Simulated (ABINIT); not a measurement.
## A GW chain in ABINIT: SnS2 (P-3m1)

Aim: the G0W0 gap of SnS2 (P-3m1) on PBE, step by step.

Calculated with ABINIT 10.8.3; PBE and many-body steps on it, plane waves.

### Step 1. The starting structure

The structure is trigonal, space group P-3m1 (No. 164). The conventional cell has a = 3.646 Å, b = 3.646 Å, c = 5.893 Å, α = 90.00°, β = 90.00°, γ = 120.00°. Sn has 6 S at 2.58 Å nearest. S has 3 Sn at 2.58 Å nearest. Farther neighbours and most contacts between anions are not listed.

Coordinates:

```cif
data_structure
_symmetry_space_group_name_H-M 'P-3m1'
_symmetry_Int_Tables_number 164
_cell_length_a 3.6456
_cell_length_b 3.6456
_cell_length_c 5.8934
_cell_angle_alpha 90.000
_cell_angle_beta 90.000
_cell_angle_gamma 120.000
_cell_volume 67.83
loop_
_atom_site_label
_atom_site_type_symbol
_atom_site_symmetry_multiplicity
_atom_site_Wyckoff_symbol
_atom_site_fract_x
_atom_site_fract_y
_atom_site_fract_z
_atom_site_occupancy
Sn1 Sn 1 a 0.00000 0.00000 0.00000 1
S1 S 2 d 0.33333 0.66667 0.25232 1
```

 The runs that relaxed it are not among those shown.

### Step 2. Ground state

This step: ABINIT 10.8.3; DFT, PBE, plane waves, norm-conserving pseudopotentials.

The ground-state density comes first.

The input, run.abi:

```
acell 3*1.0 Angstrom
rprim 
  3.645599877581 0.000000028408 0.000000000000
  -1.822799963392 3.157182091815 0.000000000000
  0.000000000000 0.000000000000 5.893400000000
ntypat 2
znucl 50 16
natom 3
typat 1 2 2
xred 
  0.000000000000 0.000000000000 0.000000000000
  0.333333333333 0.666666666667 0.252321583226
  0.666666666667 0.333333333333 0.747678416774
pp_dirpath "pseudos"
pseudos "Sn.upf, S.upf"
ecut 38
ngkpt 6 6 4
nshiftk 1
shiftk 0 0 0
kptopt 1
chksymbreak 0
nband 22
occopt 1
tolvrs 1e-10
nstep 60
prtwf 0
optforces 0
optstress 0
indata_prefix "in"
outdata_prefix "out"
tmpdata_prefix "tmp"
```

Launch:

```bash
> OMP_NUM_THREADS=1 mpirun -n 8 abinit run.abi > log
```

Numbers of over 12 decimals in the logs are rounded to 6 here.

What it wrote:

```text
.Version 10.8.3 of ABINIT. v10.8.2 released Aug 2026.

 Symmetries : space group P-3 m 1 (#164); Bravais hP (primitive hexag.)
================================================================================
 Values of the parameters that define the memory need of the present run
     intxc =       0    ionmov =       0      iscf =       7    lmnmax =       6
     lnmax =       6     mgfft =      64  mpssoang =       3    mqgrid =    3091
     natom =       3  nloc_mem =       1    nspden =       1   nspinor =       1
    nsppol =       1      nsym =      12    n1xccc =    2501    ntypat =       2
    occopt =       1   xclevel =       2
-    mband =          22        mffmem =           1         mkmem =           3
       mpw =        5155          nfft =      102400          nkpt =          24
================================================================================
  Rough estimation (10% accuracy) of disk space for files :
================================================================================

--------------------------------------------------------------------------------
------------- Echo of variables that govern the present computation ------------
--------------------------------------------------------------------------------
 -outvars: echo values of preprocessed input variables --------
            acell      1.8897261259E+00  1.8897261259E+00  1.8897261259E+00 Bohr

      chksymbreak           0
             ecut      3.80000000E+01 Hartree
-          fftalg         312

              ixc     -101130
              kpt      0.00000000E+00  0.00000000E+00  0.00000000E+00
                       1.66666667E-01  0.00000000E+00  0.00000000E+00
                       3.33333333E-01  0.00000000E+00  0.00000000E+00
                       5.00000000E-01  0.00000000E+00  0.00000000E+00
                       1.66666667E-01  1.66666667E-01  0.00000000E+00
                       3.33333333E-01  1.66666667E-01  0.00000000E+00
                       3.33333333E-01  3.33333333E-01  0.00000000E+00
                       0.00000000E+00  0.00000000E+00  2.50000000E-01
                       1.66666667E-01  0.00000000E+00  2.50000000E-01
   [... 13 further rows ...]
                       3.33333333E-01  1.66666667E-01  5.00000000E-01
                       3.33333333E-01  3.33333333E-01  5.00000000E-01
         kptrlatt        6    0    0      0    6    0      0    0    4
          kptrlen      4.13351120E+01
P           mkmem           3
            natom           3
            nband          22
            ngfft          40      40      64
             nkpt          24
            nstep          60
             nsym          12
           ntypat           2
              occ      2.000000  2.000000  2.000000  2.000000  2.000000  2.000000
                       2.000000  2.000000  2.000000  2.000000  2.000000  2.000000
                       2.000000  2.000000  2.000000  2.000000  2.000000  0.000000
                       0.000000  0.000000  0.000000  0.000000
        optforces           0
        optstress           0
            prtwf           0
            rprim      3.6455998776E+00  2.8408000000E-08  0.0000000000E+00
[...]
spgroup         164

           tolvrs      1.00000000E-10

             xred      0.0000000000E+00  0.0000000000E+00  0.0000000000E+00
[...]
znucl       50.00000   16.00000

================================================================================

 chkinp: Checking input parameters for consistency.

================================================================================
== DATASET  1 ==================================================================
-   mpi_nproc: 8, omp_nthreads: 1 (-1 if OMP is not activated)

--- !DatasetInfo
iteration_state: {dtset: 1, }
dimensions: {natom: 3, nkpt: 24, mband: 22, nsppol: 1, nspinor: 1, nspden: 1, mpw: 5155, }
cutoff_energies: {ecut:  38.0, pawecutdg:  -1.0, }
electrons: {nelect:   3.40000000E+01, charge:   0.00000000E+00, occopt:   1.00000000E+00, tsmear:   1.00000000E-02, }

 Real(R)+Recip(G) space primitive vectors, cartesian coordinates (Bohr,Bohr^-1):
 R(1)=  6.8891853  0.0000001  0.0000000  G(1)=  0.1451550  0.0838053  0.0000000
 R(2)= -3.4445927  5.9662095  0.0000000  G(2)= -0.0000000  0.1676106  0.0000000
 R(3)=  0.0000000  0.0000000 11.1369120  G(3)=  0.0000000  0.0000000  0.0897915
 Unit cell volume ucvol=  4.5775295E+02 bohr^3
 Angles (23,13,12)=  9.00000000E+01  9.00000000E+01  1.20000000E+02 degrees

 getcut: wavevector=  0.0000  0.0000  0.0000  ngfft=  40  40  64
         ecut(hartree)=     38.000   => boxcut(ratio)=   2.07090

--- Pseudopotential description ------------------------------------------------
- Sn Generated using ONCVPSP code by D. R. Hamann
- 50.00000  22.00000  171031                  znucl, zion, pspdat
12 -101130 2 -1 1628                          pspcod,pspxc,lmax,lloc,mmax
     nproj     2     2     2
  pspatm : epsatm=   27.31087254
         --- l  ekb(1:nproj) -->
[...]
pspatm: atomic psp has been read  and splines computed

- S Generated using ONCVPSP code by D. R. Hamann
- 16.00000   6.00000  220131                  znucl, zion, pspdat
12 -101130 2 -1 1148                          pspcod,pspxc,lmax,lloc,mmax
     nproj     2     2     2
  pspatm : epsatm=    9.04179067
         --- l  ekb(1:nproj) -->
[...]
pspatm: atomic psp has been read  and splines computed

   1.54341143E+03                                ecore*ucvol(ha*bohr**3)
--------------------------------------------------------------------------------

_setup2: Arith. and geom. avg. npw (full set) are    5122.229    5122.215

================================================================================

--- !BeginCycle
iteration_state: {dtset: 1, }
solver: {iscf: 7, nstep: 60, nline: 4, wfoptalg: 0, }
tolerances: {tolvrs: 1.00E-10, }

     iter   Etot(hartree)      deltaE(h)  residm     vres2
 ETOT  1  -243.03358423366    -2.430E+02 4.553E-01 2.724E+02
 ETOT  2  -243.60348609152    -5.699E-01 3.436E-02 4.216E+01
 ETOT  3  -243.60903438830    -5.548E-03 3.533E-03 1.025E+00
 ETOT  4  -243.60908824205    -5.385E-05 1.253E-03 1.695E-01
 ETOT  5  -243.60910509527    -1.685E-05 3.102E-03 3.105E-02
 ETOT  6  -243.60911398370    -8.888E-06 2.617E-04 4.738E-03
 ETOT  7  -243.60911420715    -2.235E-07 4.477E-04 1.061E-04
 ETOT  8  -243.60911421143    -4.276E-09 7.321E-05 2.414E-05
 ETOT  9  -243.60911421301    -1.583E-09 5.098E-05 1.367E-07
 ETOT 10  -243.60911421301     8.811E-12 2.320E-05 3.025E-09
 ETOT 11  -243.60911421302    -1.302E-11 1.133E-05 8.054E-11

 At SCF step   11       vres2   =  8.05E-11 < tolvrs=  1.00E-10 =>converged.

--- !ResultsGS
iteration_state: {dtset: 1, }
comment   : Summary of ground state results
lattice_vectors:
- [  6.8891853,   0.0000001,   0.0000000, ]
- [ -3.4445927,   5.9662095,   0.0000000, ]
- [  0.0000000,   0.0000000,  11.1369120, ]
lattice_lengths: [   6.88919,    6.88919,   11.13691, ]
lattice_angles: [ 90.000,  90.000, 120.000, ] # degrees, (23, 13, 12)
lattice_volume:   4.5775295E+02
convergence: {deltae: -1.302E-11, res2:  8.054E-11, residm:  1.133E-05, diffor:  0.000E+00, }
etotal    :  -2.43609114E+02
entropy   :   0.00000000E+00
fermie    :   1.74415791E-01
cartesian_stress_tensor: null
pressure_GPa: null
xred      :
- [  0.0000E+00,   0.0000E+00,   0.0000E+00, Sn]
- [  3.3333E-01,   6.6667E-01,   2.5232E-01,  S]
- [  6.6667E-01,   3.3333E-01,   7.4768E-01,  S]
cartesian_forces: null
force_length_stats: {min: null, max: null, mean: null, }

 Integrated electronic density in atomic spheres:
 ------------------------------------------------
 Atom  Sphere_radius  Integrated_density
[...]
2        2.00000          3.87992225
    3        2.00000          3.87992225
================================================================================

 ----iterations are completed or convergence reached----

 Mean square residual over all n,k,spin=   67.592E-09; max=  11.330E-06
 reduced coordinates (array xred) for    3 atoms
       0.000000000000      0.000000000000      0.000000000000
       0.333333333333      0.666666666667      0.252321583226
       0.666666666667      0.333333333333      0.747678416774
 rms dE/dt=  0.0000E+00; max dE/dt=  0.0000E+00; dE/dt below (all hartree)
    1       0.000000000000      0.000000000000      0.000000000000
    2       0.000000000000      0.000000000000      0.000000000000
    3       0.000000000000      0.000000000000      0.000000000000

 cartesian coordinates (angstrom) at end:
    1      0.000000     0.000000     0.000000
    2     -1.6401e-08     2.104788     1.487032
    3      1.822800     1.052394     4.406368
 length scales=  1.889726125908  1.889726125908  1.889726125908 bohr
              =  1.000000000000  1.000000000000  1.000000000000 angstroms
 prteigrs : about to open file out_EIG
 Fermi (or HOMO) energy (hartree) =   0.17442   Average Vxc (hartree)=  -0.36159
 Eigenvalues (hartree) for nkpt=  24  k points:
 kpt#   1, nband= 22, wtk=  0.00694, kpt=  0.0000  0.0000  0.0000 (reduced coord)
  -4.56547   -2.94014   -2.94014   -2.93983   -0.59582   -0.59582   -0.59422   -0.59324
  -0.59324   -0.33102   -0.25662   -0.03460    0.15326    0.15326    0.16255    0.16255
   0.17442    0.24514    0.31113    0.37551    0.37551    0.50054
 prteigrs : prtvol=0 or 1, do not print more k-points.

--- !EnergyTerms
iteration_state     : {dtset: 1, }
comment             : Components of total free energy in Hartree
kinetic             :  8.49246836677786E+01
hartree             :  1.00288497086164E+02
xc                  : -3.33326306393705E+01
Ewald energy        : -1.11584564791588E+02
psp_core            :  3.37171267250915E+00
local_psp           : -2.84198039500099E+02
non_local_psp       : -3.07877270841276E+00
total_energy        : -2.43609114213018E+02
total_energy_eV     : -6.62894169989174E+03
band_energy         : -3.28247635727485E+01

== END DATASET(S) ==============================================================
================================================================================

 -outvars: echo values of variables after computation  --------
           etotal     -2.4360911421E+02
            nband          22
             nkpt          24
          spgroup         164
 [... the other variables as echoed above ...]

 Calculation completed.
```

Wall time 12 s (8 MPI ranks of Arm Neoverse V2, shared host); peak memory 0.73 GiB; 96 s of CPU time.

This step gave:

- total energy: -6628.9417 eV
- gap: 1.447 eV
- k of the valence top: 0, 0, 0
- k of the conduction bottom: 0.5, 0, 0.25
- least direct gap: 1.891 eV

The gap is indirect, with the least direct gap 0.44 eV higher.

(Part 1 of 3 ends here.)

[Paths, hosts, dates, memory and timing lines, banners, echoed tables and standing remarks are left out of the program output.]

[Logs are printed without paths, hosts, clocks, repeated set-up lines and the standing remarks that a program may print on its own settings, such as how far it seeks lower states.]

[Runs of the session that timed out or met a known fault of the program may be left out.]

[Hosts, paths, dates, database ids (printed as entryN), source tags and the programs' standing remarks are cut or masked in the printed files.]

[G0W0 gaps are taken among the corrected bands and points alone; a level outside them can change the order at an edge.]

[Where the unnamed code stands beside ABINIT at settings called matched, ABINIT's density can come from a denser mesh and the files from another edition; pairs whose starting gaps differed by over 0.03 eV were left out, so agreement reads better than it is.]
